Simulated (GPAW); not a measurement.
Rb2O (R-3m), O K edge of atom 3, with 6 Rb at 2.80 Å (distorted octahedral, site symmetry -3m). Method: GPAW, LDA, full core hole (charged cell), 9-atom cell with 6.4 Å between holes, 3×3×3 k points, dipole transitions, Gaussian full width 0.9 eV up to 4 eV, rising linearly to 3.5 eV at 25 eV.

```xyz
3
Lattice="2.1625 1.2485 5.9390 -2.1625 1.2485 5.9390 0.0000 -2.4970 5.9390" Properties=species:S:1:pos:R:3 pbc="T T T"
Rb    0.0000    0.0000   13.1525
Rb    0.0000    0.0000    4.6645
O     0.0000    0.0000    0.0000
```

Energy from the lowest empty level; a common scale on which the isotropic spectrum has a mean of 1 over the first 20 eV.

| E (eV) | curve 1 | curve 2 |
| --- | --- | --- |
| -2.0 | 0.00 | 0.00 |
| -1.5 | 0.00 | 0.00 |
| -1.0 | 0.00 | 0.00 |
| -0.5 | 0.00 | 0.00 |
| 0.0 | 0.01 | 0.01 |
| 0.5 | 0.06 | 0.09 |
| 1.0 | 0.15 | 0.37 |
| 1.5 | 0.31 | 0.64 |
| 2.0 | 0.40 | 0.48 |
| 2.5 | 0.30 | 0.42 |
| 3.0 | 0.42 | 1.12 |
| 3.5 | 0.47 | 1.84 |
| 4.0 | 0.46 | 1.64 |
| 4.5 | 0.95 | 1.17 |
| 5.0 | 1.71 | 1.09 |
| 5.5 | 1.80 | 0.73 |
| 6.0 | 1.37 | 0.72 |
| 6.5 | 1.43 | 1.15 |
| 7.0 | 1.87 | 1.53 |
| 7.5 | 2.15 | 1.68 |
| 8.0 | 2.07 | 1.76 |
| 8.5 | 1.72 | 1.62 |
| 9.0 | 1.37 | 1.28 |
| 9.5 | 1.15 | 0.98 |
| 10.0 | 1.09 | 0.85 |
| 10.5 | 1.15 | 0.94 |
| 11.0 | 1.25 | 1.13 |
| 11.5 | 1.27 | 1.21 |
| 12.0 | 1.17 | 1.12 |
| 12.5 | 1.00 | 0.95 |
| 13.0 | 0.89 | 0.83 |
| 13.5 | 0.90 | 0.78 |
| 14.0 | 0.96 | 0.77 |
| 14.5 | 0.98 | 0.80 |
| 15.0 | 0.90 | 0.85 |
| 15.5 | 0.79 | 0.91 |
| 16.0 | 0.69 | 0.97 |
| 16.5 | 0.65 | 1.03 |
| 17.0 | 0.67 | 1.10 |
| 17.5 | 0.73 | 1.15 |
| 18.0 | 0.81 | 1.17 |
| 18.5 | 0.89 | 1.14 |
| 19.0 | 0.98 | 1.08 |
| 19.5 | 1.05 | 1.03 |
| 20.0 | 1.09 | 1.00 |
| 20.5 | 1.09 | 1.01 |
| 21.0 | 1.05 | 1.03 |
| 21.5 | 1.00 | 1.05 |
| 22.0 | 0.95 | 1.06 |
| 22.5 | 0.93 | 1.03 |
| 23.0 | 0.93 | 0.99 |
| 23.5 | 0.94 | 0.94 |
| 24.0 | 0.98 | 0.89 |
| 24.5 | 1.02 | 0.85 |
| 25.0 | 1.06 | 0.83 |
| 25.5 | 1.10 | 0.84 |
| 26.0 | 1.13 | 0.86 |
| 26.5 | 1.15 | 0.90 |
| 27.0 | 1.14 | 0.93 |
| 27.5 | 1.12 | 0.97 |
| 28.0 | 1.08 | 1.00 |
| 28.5 | 1.04 | 1.02 |
| 29.0 | 1.01 | 1.04 |
| 29.5 | 0.99 | 1.06 |
| 30.0 | 0.98 | 1.06 |
| 30.5 | 0.98 | 1.06 |
| 31.0 | 0.96 | 1.04 |
| 31.5 | 0.94 | 1.00 |
| 32.0 | 0.90 | 0.95 |

Question: The curves are for the electric vector along different Cartesian axes of the cell as given, averaged over the symmetry-equivalent atoms. Which is which?

Curve 1: along x (⊥ c) (the other in-plane axis gives the same curve within 3 %), main maxima 1.9 eV (0.41), 5.3 eV (1.87), 7.6 eV (2.16) and 11.4 eV (1.28). Curve 2: along z (c), main maxima 1.6 eV (0.64), 3.7 eV (1.91), 8.0 eV (1.76) and 11.5 eV (1.21). A K edge sees empty p states on the absorber. Each direction probes the empty orbitals that point along it. The holes are only 6.4 Å apart, so the shape is probably not converged with cell size; no larger cell was run here. The mesh is coarse (0.35 Å⁻¹ between points), so small maxima may be mesh ripples.

What the underlying runs cost (GPAW, LDA, Rb2O, cutoff 500 eV), all on 2 MPI ranks of Arm Neoverse V2, shared host:

| run | atoms | k-mesh | spectrum's k-mesh | empty bands | core hole | wall time |
| --- | --- | --- | --- | --- | --- | --- |
| SCF | 3 | 7×7×7 | – | – | – | 81 s |
| core-level spectrum | 9 | 2×2×2 | 3×3×3 | 174 | FCH | 3.7 min |

[Banner, clock and machine lines of the logs are left out without a mark of their own.]

[Logs are printed without paths, hosts, clocks, repeated set-up lines and the standing remarks that a program may print on its own settings, such as how far it seeks lower states.]

[Hosts, paths, dates, database ids (printed as entryN), source tags and the programs' standing remarks are cut or masked in the printed files.]

[Lists of maxima count a maximum above −3 eV only where it reaches 4 % of the highest in the window and stands out from its surroundings by 2 % of it (1.5 % where it reaches 55 %); shoulders and weaker maxima are passed over, and of the rest the first, up to two pre-edge ones and the few strongest are named.]
